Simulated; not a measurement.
# SnPHO3 (Cc): the gap up the ladder of methods

Wanted: a ladder of band gaps for SnPHO3 (Cc), from density functionals to G0W0.

Program: an electronic-structure code. Level of theory: density functionals, hybrids and G0W0, plane waves, PAW. Results are calculated unless marked as measured.

Most raw output is cut from this account.

In doubt: masses and optical values from hybrid runs of this build are listed as unsure (step 11), which bears on the screening that GW takes from such a start.

### 1. Set-up

It takes space group Cc (No. 9, monoclinic). Conventional cell: a = 7.076 Å, b = 12.347 Å, c = 4.682 Å, α = 90.00°, β = 120.93°, γ = 90.00°. Sn has 3 O at 2.17 to 2.24 Å nearest. Nearest to H lie 1 P at 1.41 Å. P has 1 H at 1.41 Å and 3 O at 1.54 to 1.55 Å nearest. O has 1 P at 1.54 Å and 1 Sn at 2.24 Å nearest. O has 1 P at 1.54 Å and 1 Sn at 2.17 Å nearest. O has 1 P at 1.55 Å and 1 Sn at 2.19 Å nearest. Farther neighbours and most contacts between anions are not listed.

Geometry: measured cell, ions relaxed with PBE. The runs that relaxed it are not among those shown.

The logs state that the PAW files were generated under PBE.

### 2. LDA on the 4×4×6 mesh

This step: DFT, LDA, plane waves, PAW; PAW set soft_1.

input.yaml

```yaml
crystal:
  lattice:
    - [3.53785, -6.1734, 0.0]
    - [3.53785, 6.1734, 0.0]
    - [-2.4064519505, 0.0, 4.0161146174]
  atoms:
    - { symbol: Sn, position: [0.0346348397, 0.7576168482, 0.9413116492] }
    - { symbol: Sn, position: [0.7576168482, 0.0346348397, 0.4413116492] }
    - { symbol: H, position: [0.4125363365, 0.3019608886, 0.896928282] }
    - { symbol: H, position: [0.3019608886, 0.4125363365, 0.396928282] }
    - { symbol: P, position: [0.6386177545, 0.3656956079, 0.108934328] }
    - { symbol: P, position: [0.3656956079, 0.6386177545, 0.608934328] }
    - { symbol: O, position: [0.762687513, 0.6070401173, 0.4190579079] }
    - { symbol: O, position: [0.6070401173, 0.762687513, 0.9190579079] }
    - { symbol: O, position: [0.5656347291, 0.1431609431, 0.173991049] }
    - { symbol: O, position: [0.1431609431, 0.5656347291, 0.673991049] }
    - { symbol: O, position: [0.7922713772, 0.3988630448, 0.916646784] }
    - { symbol: O, position: [0.3988630448, 0.7922713772, 0.416646784] }
kpoints:
  mp_grid: { grid: [4, 4, 6] }
  band_path:
    path:
      - [0.0, 0.0, 0.0]
      - [0.0, 0.0, -0.5]
      - [-0.48091929, 0.48091929, -0.5]
      - [0.48091929, 0.51908071, -0.5]
      - [0.5, 0.5, -0.5]
      - [-0.5, 0.5, 0.0]
      - [0.0, 0.5, -0.5]
      - [0.0, 0.5, 0.0]
      - [0.1, 0.1, -0.1]
      - [0.0, 0.0, -0.45]
    npoints: 1
hamiltonian:
  xc: lda
  pseudopotentials: { kind: paw, paw: { folder: soft_1 }, xc_functional: pbe }
scf:
  occupations: { method: fixed }
  n_extra_bands: 8
output:
  eigenvalues: true
  forces: true
  stress: true
```

The run is started by

```sh
> dft run input.yaml --threads 2 --pin off --max-ram 92160MiB --backend cuda --events-out ev --progress --plain --runs-dir out --devices 1 --max-vram 13GiB
```

The job ended after 13 s (1 × NVIDIA H100 80GB HBM3 (shared by 6 runs) with 2 threads of AMD EPYC 7R13 (Zen 3), shared host; peak memory 0.96 GiB; 13 s of CPU time).

Numbers from this step:

```
pressure             : -4.232 GPa
gap                  : 3.461 eV
valence top at       : k = (0.100, 0.100, -0.100)
conduction bottom at : k = (0.000, 0.000, -0.450)
least direct gap     : 3.665 eV
```

Over mesh and listed points the gap is 3.461 eV, from k = (0.100, 0.100, -0.100) to k = (0.000, 0.000, -0.450). The least direct gap found is 3.665 eV, at k = Γ. On the 4×4×6 mesh alone the same run gives 3.485 eV, so that mesh misses an edge of LDA: 3.485 − 3.461 = +0.024 eV. The pressure in this cell is -4 GPa; the cell is kept.

### 3. PBEsol on the 4×4×6 mesh

This step: DFT, PBEsol, plane waves, PAW; PAW set soft_1.

Changes to input.yaml since step 2:

```diff
@@ -34,3 +34,3 @@
 hamiltonian:
-  xc: lda
+  xc: pbesol
   pseudopotentials: { kind: paw, paw: { folder: soft_1 }, xc_functional: pbe }
```

It took 10 s on 1 × NVIDIA H100 80GB HBM3 (shared by 6 runs) with 2 threads; peak memory 0.96 GiB; 12 s of CPU time.

This step gave:

* pressure: -1.083 GPa
* gap: 3.489 eV
* valence top at: k = (0.100, 0.100, -0.100)
* conduction bottom at: k = (0.000, 0.000, -0.450)
* least direct gap: 3.691 eV

Over mesh and listed points the gap is 3.489 eV, from k = (0.100, 0.100, -0.100) to k = (0.000, 0.000, -0.450). The least direct gap found is 3.691 eV, at k = Γ. On the 4×4×6 mesh alone the same run gives 3.512 eV, so that mesh misses an edge of PBEsol: 3.512 − 3.489 = +0.023 eV. PBEsol against LDA: 3.489 − 3.461 = +0.028 eV, with the same mesh, files and cutoff, and both edges at the same k points.

### 4. PBE on the 4×4×6 mesh

Levels along a band path and on the mesh show where this functional puts the band edges.

This step: DFT, PBE, plane waves, PAW; PAW set soft_1.

Changes to input.yaml since step 3:

```diff
@@ -22,18 +22,11 @@
     path:
-      - [0.0, 0.0, 0.0]
-      - [0.0, 0.0, -0.5]
-      - [-0.48091929, 0.48091929, -0.5]
-      - [0.48091929, 0.51908071, -0.5]
-      - [0.5, 0.5, -0.5]
-      - [-0.5, 0.5, 0.0]
-      - [0.0, 0.5, -0.5]
-      - [0.0, 0.5, 0.0]
-      - [0.1, 0.1, -0.1]
-      - [0.0, 0.0, -0.45]
-    npoints: 1
+      - [[0.0, 0.0, 0.0], [0.0, 0.0, -0.5], [-0.48091929, 0.48091929, -0.5]]
+      - [[0.48091929, 0.51908071, -0.5], [0.5, 0.5, -0.5], [0.0, 0.0, 0.0], [-0.5, 0.5, 0.0]]
+      - [[0.0, 0.5, -0.5], [0.0, 0.0, 0.0], [0.0, 0.5, 0.0]]
+    npoints: 10
 hamiltonian:
-  xc: pbesol
-  pseudopotentials: { kind: paw, paw: { folder: soft_1 }, xc_functional: pbe }
+  xc: pbe
+  pseudopotentials: { kind: paw, paw: { folder: soft_1 } }
 scf:
-  occupations: { method: fixed }
+  occupations: { method: fermi_dirac, width: 0.02 }
   n_extra_bands: 8
@@ -43 +36,5 @@
   stress: true
+  write_density: true
+  write_potential: true
+  elf: true
+  volumetric_format: npy
```

Wall time 11 s (1 × NVIDIA H100 80GB HBM3 (shared by 6 runs) with 2 threads); peak memory 1.1 GiB; 13 s of CPU time.

Numbers from this step:

```yaml
pressure: 1.828 GPa
gap: 3.573 eV
valence_top_at: k = (0.100, 0.100, -0.100)
conduction_bottom_at: k = (0.000, 0.000, -0.450)
least_direct_gap: 3.774 eV
```

Over mesh and path the gap is 3.573 eV, from k = (0.100, 0.100, -0.100) to k = (0.000, 0.000, -0.450). The least direct gap found is 3.774 eV, at k = Γ. On the 4×4×6 mesh alone the same run gives 3.596 eV, so that mesh misses an edge of PBE: 3.596 − 3.573 = +0.023 eV. PBE against PBEsol: 3.573 − 3.489 = +0.084 eV, with the same mesh, files and cutoff, and both edges at the same k points.

### 5. PBE+SOC on the 4×4×6 mesh

This run has two-component orbitals with spin-orbit coupling.

This step: DFT, PBE with spin-orbit coupling, plane waves, PAW; PAW set soft_1.

input.yaml, the sections that differ from step 4:

```yaml
kpoints:
  mp_grid: { grid: [4, 4, 6] }
  band_path:
    path:
      - [0.0, 0.0, 0.0]
      - [0.0, 0.0, -0.5]
      - [-0.48091929, 0.48091929, -0.5]
      - [0.48091929, 0.51908071, -0.5]
      - [0.5, 0.5, -0.5]
      - [-0.5, 0.5, 0.0]
      - [0.0, 0.5, -0.5]
      - [0.0, 0.5, 0.0]
      - [0.1, 0.1, -0.1]
      - [0.0, 0.0, -0.45]
    npoints: 1
hamiltonian:
  xc: pbe
  pseudopotentials: { kind: paw_fr, paw: { folder: soft_1 } }
scf:
  occupations: { method: fixed }
  n_extra_bands: 16
magnetization:
  noncollinear: true
  spin_orbit: true
# crystal, output: as in step 4
```

The job ended after 10 s (1 × NVIDIA H100 80GB HBM3 (shared by 6 runs) with 2 threads; peak memory 1.4 GiB).

Numbers from this step:

```
pressure             : 1.807 GPa
gap                  : 3.534 eV
valence top at       : k = (0.100, 0.100, -0.100)
conduction bottom at : k = (0.000, 0.000, -0.450)
least direct gap     : 3.752 eV
```

Over mesh and listed points the gap is 3.534 eV, from k = (0.100, 0.100, -0.100) to k = (0.000, 0.000, -0.450). The least direct gap found is 3.752 eV, at k = Γ. On the 4×4×6 mesh alone the same run gives 3.565 eV, so that mesh misses an edge of PBE+SOC: 3.565 − 3.534 = +0.031 eV. PBE+SOC against PBE: 3.534 − 3.573 = −0.039 eV, with the same mesh, set of files (read in its fully relativistic form for the spin-orbit run) and cutoff, and both edges at the same k points. The spin-orbit run sees mesh and listed points alone, so its gap is an upper bound: the coupling can move an edge off these points, the more so as this crystal has no centre of inversion, and the change over the zone, its sign included where it is small, is not known.

### 6. r2SCAN on the 4×4×6 mesh

r2SCAN is a meta-GGA: it depends on the kinetic-energy density as well as on the density and its gradient.

This step: DFT, r2SCAN, plane waves, PAW; PAW set soft_1.

Changes to input.yaml since step 5:

```diff
@@ -34,10 +34,7 @@
 hamiltonian:
-  xc: pbe
-  pseudopotentials: { kind: paw_fr, paw: { folder: soft_1 } }
+  xc: r2scan
+  pseudopotentials: { kind: paw, paw: { folder: soft_1 } }
 scf:
   occupations: { method: fixed }
-  n_extra_bands: 16
-magnetization:
-  noncollinear: true
-  spin_orbit: true
+  n_extra_bands: 8
 output:
```

Run time: 13 s. Hardware: 1 × NVIDIA H100 80GB HBM3 (shared by 6 runs) with 2 threads; peak memory 1.4 GiB; 15 s of CPU time.

Numbers from this step:

```
pressure             : -2.510 GPa
gap                  : 3.918 eV
valence top at       : Γ
conduction bottom at : k = (0.000, 0.000, -0.450)
least direct gap     : 4.198 eV
```

Over mesh and listed points the gap is 3.918 eV, from k = Γ to k = (0.000, 0.000, -0.450). The least direct gap found is 4.198 eV, at k = Γ. On the 4×4×6 mesh alone the same run gives 3.927 eV, so that mesh misses an edge of r2SCAN: 3.927 − 3.918 = +0.009 eV. r2SCAN against PBE: 3.918 − 3.573 = +0.345 eV. The runs also differ in plane-wave cutoff (420 eV and 500 eV), and the valence top lies at another k point, so how much of this comes from the functional alone is not known.

### 7. HSE06 on the 4×4×4 mesh

HSE06 mixes in a quarter of exact exchange at short range.

This step: DFT, HSE06, plane waves, PAW; PAW set soft_1.

Changes to input.yaml since step 6:

```diff
@@ -19,3 +19,3 @@
 kpoints:
-  mp_grid: { grid: [4, 4, 6] }
+  mp_grid: { grid: [4, 4, 4] }
   band_path:
@@ -34,3 +34,3 @@
 hamiltonian:
-  xc: r2scan
+  xc: hse06
   pseudopotentials: { kind: paw, paw: { folder: soft_1 } }
@@ -41,4 +41,2 @@
   eigenvalues: true
-  forces: true
-  stress: true
   write_density: true
```

Elapsed: 65 s, on 1 × NVIDIA H100 80GB HBM3 (shared by 6 runs) with 2 threads; peak memory 1.6 GiB.

Numbers from this step:

```
gap                     : 4.535 eV
valence top at          : Γ
conduction bottom at    : k = (0.000, 0.000, -0.450)
least direct gap        : 4.787 eV
exact-exchange fraction : 0.25
```

Over mesh and listed points the gap is 4.535 eV, from k = Γ to k = (0.000, 0.000, -0.450). The least direct gap found is 4.787 eV, at k = Γ. On the 4×4×4 mesh alone the same run gives 4.548 eV, so that mesh misses an edge of HSE06: 4.548 − 4.535 = +0.013 eV. HSE06 against PBE: 4.535 − 3.573 = +0.962 eV. The runs also differ in mesh (4×4×6 and 4×4×4), and the valence top lies at another k point, so how much of this comes from the functional alone is not known.

### 8. PBE0 on the 4×4×4 mesh

PBE0 mixes in a quarter of exact exchange at all distances.

This step: DFT, PBE0, plane waves, PAW; PAW set soft_1.

Changes to input.yaml since step 7:

```diff
@@ -34,3 +34,3 @@
 hamiltonian:
-  xc: hse06
+  xc: pbe0
   pseudopotentials: { kind: paw, paw: { folder: soft_1 } }
```

The job ended after 74 s (1 × NVIDIA H100 80GB HBM3 (shared by 6 runs) with 2 threads; peak memory 1.6 GiB).

This step gave:

| Property | Result |
| --- | --- |
| gap | 5.255 eV |
| valence top at | Γ |
| conduction bottom at | k = (0.000, 0.000, -0.450) |
| least direct gap | 5.504 eV |
| exact-exchange fraction | 0.25 |

Over mesh and listed points the gap is 5.255 eV, from k = Γ to k = (0.000, 0.000, -0.450). The least direct gap found is 5.504 eV, at k = Γ. On the 4×4×4 mesh alone the same run gives 5.267 eV, so that mesh misses an edge of PBE0: 5.267 − 5.255 = +0.012 eV. PBE0 against HSE06: 5.255 − 4.535 = +0.720 eV, with the same mesh, files and cutoff, and both edges at the same k points.

### 9. DDH-PBE0 on the 4×4×4 mesh

The input asks for a share of exact exchange of one over the crystal's ε∞, which the program works out first.

This step: DFT, dielectric-dependent PBE0 (fraction 1/eps_inf of PBE), plane waves, PAW; PAW set soft_1.

Changes to input.yaml since step 8:

```diff
@@ -18,2 +18,3 @@
     - { symbol: O, position: [0.3988630448, 0.7922713772, 0.416646784] }
+  host: atoms
 kpoints:
@@ -34,3 +35,6 @@
 hamiltonian:
-  xc: pbe0
+  xc:
+    exchange: pbe
+    correlation: pbe
+    exx: { coeff: inverse_dielectric }
   pseudopotentials: { kind: paw, paw: { folder: soft_1 } }
```

Run time: 100 s. Hardware: 1 × NVIDIA H100 80GB HBM3 (shared by 6 runs) with 2 threads; peak memory 2 GiB; 2.4 min of CPU time.

This step gave:

```
gap                     : 5.460 eV
valence top at          : Γ
conduction bottom at    : k = (0.000, 0.000, -0.450)
least direct gap        : 5.716 eV
exact-exchange fraction : 0.2802
```

Over mesh and listed points the gap is 5.460 eV, from k = Γ to k = (0.000, 0.000, -0.450). The least direct gap found is 5.716 eV, at k = Γ. On the 4×4×4 mesh alone the same run gives 5.471 eV, so that mesh misses an edge of DDH-PBE0: 5.471 − 5.460 = +0.011 eV. DDH-PBE0 against PBE0: 5.460 − 5.255 = +0.205 eV, with the same mesh, files and cutoff, and both edges at the same k points.

### 10. G0W0@PBE, 2×2×4 mesh, 806 empty bands, screening to 160 eV, PAW set soft_1 files

G0W0 replaces the xc potential by a self-energy built once from the orbitals of the start. Levels are corrected in the window of bands that the input names, at points of the mesh.

This step: G0W0 on PBE, plane waves, PAW; PAW set soft_1.

Changes to input.yaml since step 9:

```diff
@@ -18,23 +18,6 @@
     - { symbol: O, position: [0.3988630448, 0.7922713772, 0.416646784] }
-  host: atoms
 kpoints:
-  mp_grid: { grid: [4, 4, 4] }
-  band_path:
-    path:
-      - [0.0, 0.0, 0.0]
-      - [0.0, 0.0, -0.5]
-      - [-0.48091929, 0.48091929, -0.5]
-      - [0.48091929, 0.51908071, -0.5]
-      - [0.5, 0.5, -0.5]
-      - [-0.5, 0.5, 0.0]
-      - [0.0, 0.5, -0.5]
-      - [0.0, 0.5, 0.0]
-      - [0.1, 0.1, -0.1]
-      - [0.0, 0.0, -0.45]
-    npoints: 1
+  mp_grid: { grid: [2, 2, 4] }
 hamiltonian:
-  xc:
-    exchange: pbe
-    correlation: pbe
-    exx: { coeff: inverse_dielectric }
+  xc: pbe
   pseudopotentials: { kind: paw, paw: { folder: soft_1 } }
@@ -42,8 +25,7 @@
   occupations: { method: fixed }
-  n_extra_bands: 8
-output:
-  eigenvalues: true
-  write_density: true
-  write_potential: true
-  elf: true
-  volumetric_format: npy
+gw:
+  n_empty_bands: 806
+  ecut_chi: 160.0
+  qp_bands: [v4, c4]
+  qp_kpoints: band_edges
+  screening: { model: contour_deformation }
```

The job ended after 31 s (1 × NVIDIA H100 80GB HBM3 (shared by 6 runs) with 2 threads; peak memory 2.3 GiB; 39 s of CPU time).

This step gave:

- bands summed: 844
- RPA ε∞ on this mesh (eigenvalues): 3.268, 3.390, 3.436
- plane waves in the screening matrix: 825
- G0W0 gap over the corrected points: 5.296 eV
- k of the valence top: 0, 0, 0
- k of the conduction bottom: 0, 0, -0.5
- starting gap on the mesh: 3.596 eV
- Z at the valence top: 0.7885
- Z at the conduction bottom: 0.8184
- least direct G0W0 gap over the corrected points: 5.549 eV

Over all 9 irreducible mesh points the G0W0 gap is 5.296 eV, from k = Γ to k = (0.000, 0.000, -0.500). The PBE gap of this run on the mesh is 3.596 eV. The two states that bound the G0W0 gap lie that far apart at the start, so the correction of the gap is 5.296 − 3.596 = +1.700 eV.

### 11. G0W0@HSE06, 2×2×4 mesh, 374 empty bands, screening to 96 eV, PAW set soft_1 files

This step: G0W0 on HSE06, plane waves, PAW; PAW set soft_1.

Changes to input.yaml since step 10:

```diff
@@ -21,3 +21,3 @@
 hamiltonian:
-  xc: pbe
+  xc: hse06
   pseudopotentials: { kind: paw, paw: { folder: soft_1 } }
@@ -26,4 +26,4 @@
 gw:
-  n_empty_bands: 806
-  ecut_chi: 160.0
+  n_empty_bands: 374
+  ecut_chi: 96
   qp_bands: [v4, c4]
```

It took 99 s on 1 × NVIDIA H100 80GB HBM3 (shared by 6 runs) with 2 threads; peak memory 1.8 GiB; 1.9 min of CPU time.

Numbers from this step:

```yaml
bands_summed: 412
rpa_eps_infinity_on_this_mesh_eigenvalues: 2.824, 2.903, 2.940
plane_waves_in_the_screening_matrix: 371
g0w0_gap_over_the_corrected_points: 5.713 eV
k_of_the_valence_top: 0, 0, 0
k_of_the_conduction_bottom: 0, 0, -0.5
starting_gap_on_the_mesh: 4.548 eV
z_at_the_valence_top: 0.8235
z_at_the_conduction_bottom: 0.8461
least_direct_g0w0_gap_over_the_corrected_points: 5.993 eV
```

Over 8 of 9 irreducible mesh points the G0W0 gap is 5.713 eV, from k = Γ to k = (0.000, 0.000, -0.500). The HSE06 gap of this run on the mesh is 4.548 eV. The two states that bound the G0W0 gap lie that far apart at the start, so the correction of the gap is 5.713 − 4.548 = +1.165 eV. G0W0@HSE06 against G0W0@PBE with 412 bands (a further run, in the table below): 5.713 − 5.179 = +0.534 eV, with the same mesh, files and cutoffs, and both edges at the same k points.

### 12. G0W0@r2SCAN, 2×2×4 mesh, 374 empty bands, screening to 96 eV, PAW set soft_1 files

This step: G0W0 on r2SCAN, plane waves, PAW; PAW set soft_1.

Changes to input.yaml since step 11:

```diff
@@ -21,3 +21,3 @@
 hamiltonian:
-  xc: hse06
+  xc: r2scan
   pseudopotentials: { kind: paw, paw: { folder: soft_1 } }
```

Wall time 26 s (1 × NVIDIA H100 80GB HBM3 (shared by 6 runs) with 2 threads); peak memory 1.9 GiB; 24 s of CPU time.

Numbers from this step:

* bands summed: 412
* RPA ε∞ on this mesh (eigenvalues): 3.056, 3.149, 3.198
* plane waves in the screening matrix: 371
* G0W0 gap over the corrected points: 5.447 eV
* k of the valence top: 0, 0, 0
* k of the conduction bottom: 0, 0, -0.5
* starting gap on the mesh: 3.927 eV
* Z at the valence top: 0.8054
* Z at the conduction bottom: 0.8314
* least direct G0W0 gap over the corrected points: 5.728 eV

Over all 9 irreducible mesh points the G0W0 gap is 5.447 eV, from k = Γ to k = (0.000, 0.000, -0.500). The r2SCAN gap of this run on the mesh is 3.927 eV. The two states that bound the G0W0 gap lie that far apart at the start, so the correction of the gap is 5.447 − 3.927 = +1.520 eV. G0W0@r2SCAN against G0W0@HSE06 with 412 bands: 5.447 − 5.713 = −0.266 eV. The runs also differ in plane-wave cutoff (420 eV and 500 eV), so how much of this comes from the start alone is not known.

(Continued in part 2 of 2.)

[Paths, hosts, dates, memory and timing lines, banners, echoed tables and standing remarks are left out of the program output.]

[Logs are printed without paths, hosts, clocks, repeated set-up lines and the standing remarks that a program may print on its own settings, such as how far it seeks lower states.]

[Runs of the session that timed out or met a known fault of the program may be left out.]

[Cells called generated may have been cut or substituted from an entry of the Crystallography Open Database or the Materials Project.]

[Hosts, paths, dates, database ids (printed as entryN), source tags and the programs' standing remarks are cut or masked in the printed files.]

[Where an RPA ε∞ is given, it is that of the G0W0 mesh and is not shown converged in it. Names of k-points follow the symmetry that the program found, which can be lower than the space group named. Band edges on a path are those of the sampled points; other points can move an edge, and change direct to indirect where valleys lie close.]

[Hybrid gaps are those of their k-mesh and are not shown converged in it.]
